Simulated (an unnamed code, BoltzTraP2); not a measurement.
**LaN: deformation potentials from strained cells**

Aim: how do the band edges of LaN move and split under small strains? The cell was relaxed beforehand at this level; its volume lies 10.1 % under that of the starting entry.

Main program and level: unnamed code; DFT LDA, scalar-relativistic, plane waves, PAW.

**1. The structure**

Symmetry: P4/nmm, No. 129, tetragonal system. The conventional cell has a = 4.352 Å, b = 4.352 Å, c = 3.548 Å, α = 90.00°, β = 90.00°, γ = 90.00°. Nearest to La lie 4 N at 2.40 Å. N has 4 La at 2.40 Å nearest. Farther neighbours and most contacts between anions are not listed.

Structure file:

```
La N
1.0
     4.35163    0.00000    0.00000
     0.00000    4.35163    0.00000
     0.00000    0.00000    3.54794
La N
2 2
Direct
  0.50000 0.00000 0.28512
  0.00000 0.50000 0.71488
  0.50000 0.50000 0.00000
  0.00000 0.00000 0.00000
```

**2. Tighter thresholds**

The runs that follow take small differences, which need a base closer to rest than an ordinary relaxation gives.

The input, input.yaml:

```yaml
crystal:
  lattice:
    - [4.351629472, 0.0, 0.0]
    - [0.0, 4.351629472, 0.0]
    - [0.0, 0.0, 3.5479390356]
  atoms:
    - { symbol: La, position: [0.5, 0.0, 0.2851189124] }
    - { symbol: La, position: [0.0, 0.5, 0.7148810876] }
    - { symbol: "N", position: [0.5, 0.5, 0.0] }
    - { symbol: "N", position: [0.0, 0.0, 0.0] }
kpoints:
  mp_grid: { grid: [6, 6, 8] }
hamiltonian:
  xc: lda
scf:
  occupations: { method: fixed }
output:
  forces: true
  stress: true
  eigenvalues: true
relax:
  adjacent_minimum: "off"
  f_tol: 0.001
  max_steps: 60
  cell: { stress_tol: 0.01 }
```

On the command line:

```sh
$ dft run input.yaml --threads 2 --pin off --max-ram 5120MiB --backend cpu --events-out ev --progress --plain --runs-dir out
```

Numbers of over 12 decimals in the logs are rounded to 6 here.

The log of the run:

```text
Engine: dft, aarch64-unknown-linux-gnu
Pseudopotentials: kind: paw
Pseudopotential: La, paw, valence charge 11, recommended cutoff 420 eV (normal), La.paw
Pseudopotential: N, paw, valence charge 5, recommended cutoff 420 eV (normal), N.paw
Functional definition: SPW92
  exchange = slater_x
  correlation = pw_c
Crystal: 4 atoms, lattice volume = 67.186 Å³
Basis set: ecut = 420 eV, 1291 PW (Γ)
[...]
F+E_penalty+E_count = -12905.27572855 eV   max|allowed force component| = 7.256e-4 eV/Å   (the final SCF, on the basis selected at the relaxed cell)
  cell:  # Å, volume = 67.1580 Å³
    - [4.351482, 0, 0.0]
    - [0, 4.351482, 0.0]
    - [0.0, 0.0, 3.546692]
  atoms:
    - { symbol: La, position: [0.500000, 0.0, 0.285228] }
    - { symbol: La, position: [0, 0.500000, 0.714772] }
    - { symbol: N, position: [0.500000, 0.500000, 0] }
    - { symbol: N, position: [0, 0.0, 0] }
[key lines of the parts left out:]
SCF converged after 5 iterations
Free energy (F): -12905.275729 eV
Fermi energy:    13.106121 eV
P = ⅓ Tr σ = -0.0001 GPa (-0.001 kbar)
```

Run time: 9.5 s. Hardware: 2 threads of Arm Neoverse V2, shared host; peak memory 0.37 GiB; 18 s of CPU time.

Little changed from the start: no atom moved by 0.005 Å and no cell edge by 0.1 %.

This step gave:

```yaml
free_energy: -12905.2757 eV
pressure: -1.13e-4 GPa
energy_per_atom: -3226.3189 eV
volume_per_atom: 16.79 Å³
vbm_k: 0.1667, 0.1667, 0
cbm_k: 0, 0, 0
gap_on_the_ground_state_mesh: 1.199 eV
direct_gap_on_the_ground_state_mesh: 1.461 eV
```

**3. Curvature at the band edges**

The curvature is taken from levels at small steps around each extremum, in 13 directions and at two step lengths.

The input, input.yaml:

```yaml
crystal:
  lattice:
    - [4.3514820521, 0.0, 0.0]
    - [0.0, 4.3514820521, 0.0]
    - [0.0, 0.0, 3.5466922806]
  atoms:
    - { symbol: La, position: [0.5, 0.0, 0.2852284949] }
    - { symbol: La, position: [0.0, 0.5, 0.7147715051] }
    - { symbol: "N", position: [0.5, 0.5, 0.0] }
    - { symbol: "N", position: [0.0, 0.0, 0.0] }
kpoints:
  mp_grid: { grid: [6, 6, 8] }
hamiltonian:
  xc: lda
scf:
  occupations: { method: gaussian, width: 0.01 }
  n_extra_bands: 10
output:
  eigenvalues: true
  eigenstates:
    kpoints:
      - [0.0, 0.0, 0.0]
      - [0.005540479, 0.0, 0.0]
      - [0.0, 0.005540479, 0.0]
      - [0.0, 0.0, 0.004515789]
      - [0.00391771, 0.00391771, 0.0]
      - [0.00391771, -0.00391771, 0.0]
      - [0.00391771, 0.0, 0.003193145]
      - [0.00391771, 0.0, -0.003193145]
      [... 151 more points cut here ...]
checkpoint:
  read: start.run
  write: ck
  compress: false
  write_wavefunctions: false
  write_every: 100000
```

The log of the run:

```text
[...]
Crystal: 4 atoms, lattice volume = 67.158 Å³
Basis set: ecut = 420 eV, 1291 PW (Γ)
Bands: 26, of which v1, the nominal top of the filled ones, is band 16 counted from 1 (15 counted from 0)
Symmetry: 16 space group operations
[...]
k-points: 50 of 288
[...]
--- Band table (eV; the first three rows and the last of 50) ---
  k-point 0: bands = [... 12 lower, 11.8709, 11.9237, 12.8441, 12.8441, 14.3055, 15.4619, 15.5044, 16.0613, ... 6 higher]
  k-point 1: bands = [... 12 lower, 11.5968, 11.5968, 12.7101, 12.7101, 14.4115, 15.5278, 15.8954, 16.0767, ... 6 higher]
  k-point 2: bands = [... 12 lower, 11.1112, 11.1112, 12.2707, 12.2707, 14.7072, 15.6415, 16.4315, 16.4510, ... 6 higher]
  k-point 49: bands = [... 12 lower, 11.8206, 11.8206, 11.9246, 11.9246, 15.9064, 15.9064, 16.0361, 16.0361, ... 6 higher]
[key lines of the parts left out:]
SCF converged after 2 iterations
Free energy (F): -12905.275729 eV
Fermi energy:    13.705864 eV
```

Run time: 6.3 s. Hardware: 2 threads; peak memory 0.38 GiB; 12 s of CPU time.

Numbers from this step:

* gap: 1.189 eV
* least direct gap at the extrema: 1.461 eV

Principal masses from central differences at 0.008 and 0.03 1/Å; none where several bands meet, where no mass tensor could be fitted or where the gap at the point is too small for a parabola. Band extrema:

```csv
band,point,k1,k2,k3,valleys in the zone,degeneracy,E - E_VBM (eV),direct gap there (eV),m1 (m_e),m2 (m_e),m3 (m_e),DOS mass of one valley (m_e),conductivity mass (m_e),non-parabolicity (1/eV)
conduction,Γ,0,0,0,1,1,1.189,1.461,0.417,0.417,1.74,0.672,0.559,-
conduction,Γ-M 0.68,0.3403,0.3403,0,4,1,1.744,2.068,0.503,0.526,1.28,0.698,0.643,-
valence,Γ-M 0.39,0.1926,0.1926,0,4,1,0,1.92,0.481,0.995,1.11,0.811,0.753,-
```

The refined gap is 1.189 eV, 11 meV under the value on the ground-state mesh, which misses an extremum. Spin–orbit coupling is left out, and with these heavy atoms it can move the edges and change the masses.

**4. Strained cell: uniform, +0.5 %**

Uniform scaling of the cell gives the volume potentials and the stiffness against it.

The cell differs from the one that the last finished run ended in (a 4.351 → 4.373 Å, b 4.351 → 4.373 Å, c 3.547 → 3.564 Å).

The input, input.yaml:

```yaml
crystal:
  lattice:
    - [4.3732394623, 0.0, 0.0]
    - [0.0, 4.3732394623, 0.0]
    - [0.0, 0.0, 3.564425742]
  atoms:
    - { symbol: La, position: [0.5, 0.0, 0.2852284949] }
    - { symbol: La, position: [0.0, 0.5, 0.7147715051] }
    - { symbol: "N", position: [0.5, 0.5, 0.0] }
    - { symbol: "N", position: [0.0, 0.0, 0.0] }
kpoints:
  mp_grid: { grid: [6, 6, 6] }
hamiltonian:
  xc: lda
scf:
  occupations: { method: gaussian, width: 0.01 }
  n_extra_bands: 7
output:
  forces: true
  stress: true
  eigenvalues: true
  eigenstates:
    kpoints:
      - [0.0, 0.0, 0.0]
      - [-0.340260304, -0.340260304, 0.0]
      - [-0.340260304, 0.340260304, 0.0]
      - [-0.192647373, -0.192647373, 0.0]
      - [-0.192647373, 0.192647373, 0.0]
  write_potential: true
  volumetric_format: npy
relax:
  adjacent_minimum: "off"
  f_tol: 0.002
  max_steps: 30
```

The log of the run:

```text
[...]
--- Relaxed structure (4 steps of the walk, 3 accepted, 0 SCFs on fresh bases) ---
  F+E_penalty+E_count = -12905.27182049 eV   max|allowed force component| = 3.719e-4 eV/Å
  atoms:
    - { symbol: La, position: [0.5, 0, 0.281584] }
    - { symbol: La, position: [0, 0.5, 0.718416] }
    - { symbol: N, position: [0.5, 0.5, 1.2166921136386569e-19] }
    - { symbol: N, position: [0, 0, 1.2166921136386569e-19] }
[key lines of the parts left out:]
SCF converged after 3 iterations
Free energy (F): -12905.271820 eV
Fermi energy:    13.485545 eV
P = ⅓ Tr σ = -1.2264 GPa (-12.264 kbar)
```

Run time: 8.9 s. Hardware: 2 threads; peak memory 0.35 GiB; 17 s of CPU time.

Step by step:

```csv
step,energy less that of the first step (eV),largest force component (eV/Å)
1,0.0000,0.1696
2,0.0140,0.4657
3,-0.0022,0.0003
4,-0.0022,0.0004
```

Relaxation step 2 was tried and not accepted.

Forces are held to the 16 operations that the run works with; a distortion that breaks them can't arise in this run.

The atoms that moved most (Å):

```csv
atom,dx,dy,dz,length
La2,0.000,0.000,0.013,0.013
La1,0.000,0.000,-0.013,0.013
```

Final coordinates:

```
La N
1.0
     4.37324    0.00000    0.00000
     0.00000    4.37324    0.00000
     0.00000    0.00000    3.56443
La N
2 2
Cartesian
  2.1866 0.0000 1.0037
  0.0000 2.1866 2.5607
  2.1866 2.1866 0.0000
  0.0000 0.0000 0.0000
```

A gap read on the k-mesh alone can miss the band edges.

From the run's Fermi level; bands 1 to 16 are filled. Levels at the listed points:

```csv
k1,k2,k3,band 14 (eV),band 15 (eV),band 16 (eV),band 17 (eV),band 18 (eV),band 19 (eV)
0,0,0,-1.771,-0.8892,-0.8892,0.6232,1.627,1.812
-0.3403,-0.3403,0,-2.216,-2.187,-0.9203,1.127,1.65,2.364
-0.3403,0.3403,0,-2.216,-2.187,-0.9203,1.127,1.65,2.364
-0.1926,-0.1926,0,-2.088,-2.056,-0.6113,1.332,1.74,1.91
-0.1926,0.1926,0,-2.088,-2.056,-0.6113,1.332,1.74,1.91
```

The pressure is -1.23 GPa.

**5. Strained cell: uniform, -0.5 %**

The same strain reversed: the difference of the two runs gives the linear term.

The cell differs from the one that the last finished run ended in (a 4.373 → 4.330 Å, b 4.373 → 4.330 Å, c 3.564 → 3.529 Å).

Changes to input.yaml since step 4:

```diff
@@ -2,5 +2,5 @@
   lattice:
-    - [4.3732394623, 0.0, 0.0]
-    - [0.0, 4.3732394623, 0.0]
-    - [0.0, 0.0, 3.564425742]
+    - [4.3297246418, 0.0, 0.0]
+    - [0.0, 4.3297246418, 0.0]
+    - [0.0, 0.0, 3.5289588192]
   atoms:
```

The log of the run:

```text
[...]
Crystal: 4 atoms, lattice volume = 66.156 Å³
Basis set: ecut = 420 eV, 1291 PW (Γ)
Bands: 23, of which v1, the nominal top of the filled ones, is band 16 counted from 1 (15 counted from 0)
Symmetry: 16 space group operations
[...]
k-points: 40 of 216
[...]
--- Relaxed structure (4 steps of the walk, 3 accepted, 0 SCFs on fresh bases) ---
  F+E_penalty+E_count = -12905.27170313 eV   max|allowed force component| = 1.057e-3 eV/Å
  atoms:
    - { symbol: La, position: [0.5, 0, 0.288896] }
    - { symbol: La, position: [0, 0.5, 0.711104] }
    - { symbol: N, position: [0.5, 0.5, -1.2289201750801824e-19] }
    - { symbol: N, position: [0, 0, -1.2289201750801824e-19] }
[key lines of the parts left out:]
SCF converged after 3 iterations
Free energy (F): -12905.271703 eV
Fermi energy:    13.929552 eV
P = ⅓ Tr σ = 1.3098 GPa (13.098 kbar)
```

The job ended after 8.7 s (2 threads; peak memory 0.35 GiB; 17 s of CPU time).

Step by step:

```csv
step,energy less that of the first step (eV),largest force component (eV/Å)
1,0.0000,0.1790
2,0.0118,0.4348
3,-0.0023,0.0011
4,-0.0023,0.0011
```

Relaxation step 2 was tried and not accepted.

Forces are held to the 16 operations that the run works with; a distortion that breaks them can't arise in this run.

The atoms that moved most (Å):

```csv
atom,dx,dy,dz,length
La1,0.000,0.000,0.013,0.013
La2,0.000,0.000,-0.013,0.013
```

Final coordinates:

```xyz
4
Lattice="4.3297 0.0000 0.0000 0.0000 4.3297 0.0000 0.0000 0.0000 3.5290" Properties=species:S:1:pos:R:3 pbc="T T T"
La    2.1649    0.0000    1.0195
La    0.0000    2.1649    2.5095
N     2.1649    2.1649    0.0000
N     0.0000    0.0000    0.0000
```

From the run's Fermi level; bands 1 to 16 are filled. Levels at the listed points:

```csv
k1,k2,k3,band 14 (eV),band 15 (eV),band 16 (eV),band 17 (eV),band 18 (eV),band 19 (eV)
0,0,0,-1.794,-0.8325,-0.8325,0.5744,1.786,1.874
-0.3403,-0.3403,0,-2.222,-2.214,-0.9069,1.181,1.804,2.442
-0.3403,0.3403,0,-2.222,-2.214,-0.9069,1.181,1.804,2.442
-0.1926,-0.1926,0,-2.109,-2.028,-0.5649,1.33,1.713,2.021
-0.1926,0.1926,0,-2.109,-2.028,-0.5649,1.33,1.713,2.021
```

The pressure is 1.31 GPa.

**6. Strained cell: along x, +0.5 %**

A stretch along x gives the potentials and stresses for that axis.

The cell differs from the one that the last finished run ended in (a 4.330 → 4.373 Å, b 4.330 → 4.351 Å, c 3.529 → 3.547 Å).

Changes to input.yaml since step 5:

```diff
@@ -2,5 +2,5 @@
   lattice:
-    - [4.3297246418, 0.0, 0.0]
-    - [0.0, 4.3297246418, 0.0]
-    - [0.0, 0.0, 3.5289588192]
+    - [4.3732394623, 0.0, 0.0]
+    - [0.0, 4.3514820521, 0.0]
+    - [0.0, 0.0, 3.5466922806]
   atoms:
```

The log of the run:

```text
[...]
Crystal: 4 atoms, lattice volume = 67.494 Å³
Basis set: ecut = 420 eV, 1303 PW (Γ)
Bands: 23, of which v1, the nominal top of the filled ones, is band 16 counted from 1 (15 counted from 0)
Symmetry: 8 space group operations
[...]
k-points: 64 of 216
[...]
--- Relaxed structure (5 steps of the walk, 4 accepted, 0 SCFs on fresh bases) ---
  F+E_penalty+E_count = -12905.27520516 eV   max|allowed force component| = 4.682e-5 eV/Å
  atoms:
    - { symbol: La, position: [0.5, 0.0, 0.284217] }
    - { symbol: La, position: [0.0, 0.5, 0.715783] }
    - { symbol: N, position: [0.5, 0.5, -0.00374808] }
    - { symbol: N, position: [0.0, 0.0, 0.00374808] }
[key lines of the parts left out:]
SCF converged after 4 iterations
Free energy (F): -12905.275205 eV
Fermi energy:    13.626066 eV
P = ⅓ Tr σ = -0.5196 GPa (-5.196 kbar)
```

It took 16 s on 2 threads; peak memory 0.38 GiB.

Relaxation path:

```csv
step,energy less that of the first step (eV),largest force component (eV/Å)
1,0.0000,0.0465
2,0.0005,0.1255
3,-0.0005,0.0204
4,-0.0007,0.0024
5,-0.0007,0.0000
```

Relaxation step 2 was tried and not accepted.

The run keeps the 8 symmetry operations that it works with, so distortions that break them were not tested.

The atoms that moved most (Å):

```csv
atom,dx,dy,dz,length
N3,0.000,0.000,-0.013,0.013
N4,0.000,0.000,0.013,0.013
```

The relaxed structure:

```
La N
1.0
     4.37324    0.00000    0.00000
     0.00000    4.35148    0.00000
     0.00000    0.00000    3.54669
La N
2 2
Direct
  0.50000 0.00000 0.28422
  0.00000 0.50000 0.71578
  0.50000 0.50000 0.99625
  0.00000 0.00000 0.00375
```

From the run's Fermi level; bands 1 to 16 are filled. Levels at the listed points:

```csv
k1,k2,k3,band 14 (eV),band 15 (eV),band 16 (eV),band 17 (eV),band 18 (eV),band 19 (eV)
0,0,0,-1.757,-0.8835,-0.8454,0.601,1.713,1.817
-0.3403,-0.3403,0,-2.231,-2.163,-0.9119,1.147,1.7,2.406
-0.3403,0.3403,0,-2.231,-2.163,-0.9119,1.147,1.7,2.406
-0.1926,-0.1926,0,-2.079,-2.036,-0.5905,1.334,1.724,1.949
-0.1926,0.1926,0,-2.079,-2.036,-0.5905,1.334,1.724,1.949
```

First to last step the energy falls by 0.001 eV; the largest move, 0.013 Å, is that of N3 and 1 other atom alike.

**7. Strained cell: along x, -0.5 %**

The opposite sign, so that central differences cancel the even orders.

The cell differs from the one that the last finished run ended in (a 4.373 → 4.330 Å).

Changes to input.yaml since step 6:

```diff
@@ -2,3 +2,3 @@
   lattice:
-    - [4.3732394623, 0.0, 0.0]
+    - [4.3297246418, 0.0, 0.0]
     - [0.0, 4.3514820521, 0.0]
```

The log of the run:

```text
[...]
Crystal: 4 atoms, lattice volume = 66.822 Å³
Basis set: ecut = 420 eV, 1291 PW (Γ)
Bands: 23, of which v1, the nominal top of the filled ones, is band 16 counted from 1 (15 counted from 0)
Symmetry: 8 space group operations
[...]
k-points: 64 of 216
[...]
--- Relaxed structure (4 steps of the walk, 3 accepted, 0 SCFs on fresh bases) ---
  F+E_penalty+E_count = -12905.27520008 eV   max|allowed force component| = 7.479e-4 eV/Å
  atoms:
    - { symbol: La, position: [0.5, 0.0, 0.286242] }
    - { symbol: La, position: [0.0, 0.5, 0.713758] }
    - { symbol: N, position: [0.5, 0.5, 0.00365521] }
    - { symbol: N, position: [0.0, 0.0, -0.00365521] }
[key lines of the parts left out:]
SCF converged after 6 iterations
Free energy (F): -12905.275200 eV
Fermi energy:    13.785991 eV
P = ⅓ Tr σ = 0.5320 GPa (5.320 kbar)
```

Elapsed: 14 s, on 2 threads; peak memory 0.38 GiB; 27 s of CPU time.

The steps of the relaxation:

```csv
step,energy less that of the first step (eV),largest force component (eV/Å)
1,0.0000,0.0506
2,0.0005,0.1257
3,-0.0006,0.0210
4,-0.0007,0.0007
```

Relaxation step 2 was tried and not accepted.

The run keeps the 8 symmetry operations that it works with, so distortions that break them were not tested.

The atoms that moved most (Å):

```csv
atom,dx,dy,dz,length
N3,0.000,0.000,0.013,0.013
N4,0.000,0.000,-0.013,0.013
```

The relaxed structure:

```
La N
1.0
     4.32972    0.00000    0.00000
     0.00000    4.35148    0.00000
     0.00000    0.00000    3.54669
La N
2 2
Direct
  0.50000 0.00000 0.28624
  0.00000 0.50000 0.71376
  0.50000 0.50000 0.00366
  0.00000 0.00000 0.99634
```

From the run's Fermi level; bands 1 to 16 are filled. Levels at the listed points:

```csv
k1,k2,k3,band 14 (eV),band 15 (eV),band 16 (eV),band 17 (eV),band 18 (eV),band 19 (eV)
0,0,0,-1.806,-0.8782,-0.8401,0.5989,1.775,1.8
-0.3403,-0.3403,0,-2.255,-2.189,-0.9183,1.164,1.746,2.41
-0.3403,0.3403,0,-2.255,-2.189,-0.9183,1.164,1.746,2.41
-0.1926,-0.1926,0,-2.117,-2.049,-0.5883,1.327,1.735,1.967
-0.1926,0.1926,0,-2.117,-2.049,-0.5883,1.327,1.735,1.967
```

From the first step to the last the energy fell by 0.001 eV, and the largest move was 0.013 Å (N3 and 1 other atom alike).

(Part 1 of 2 ends here.)

[Launcher and loader lines and one remark on files are left out of these logs.]

[Logs are printed without paths, hosts, clocks, repeated set-up lines and the standing remarks that a program may print on its own settings, such as how far it seeks lower states.]

[Hosts, paths, dates, database ids (printed as entryN), source tags and the programs' standing remarks are cut or masked in the printed files.]
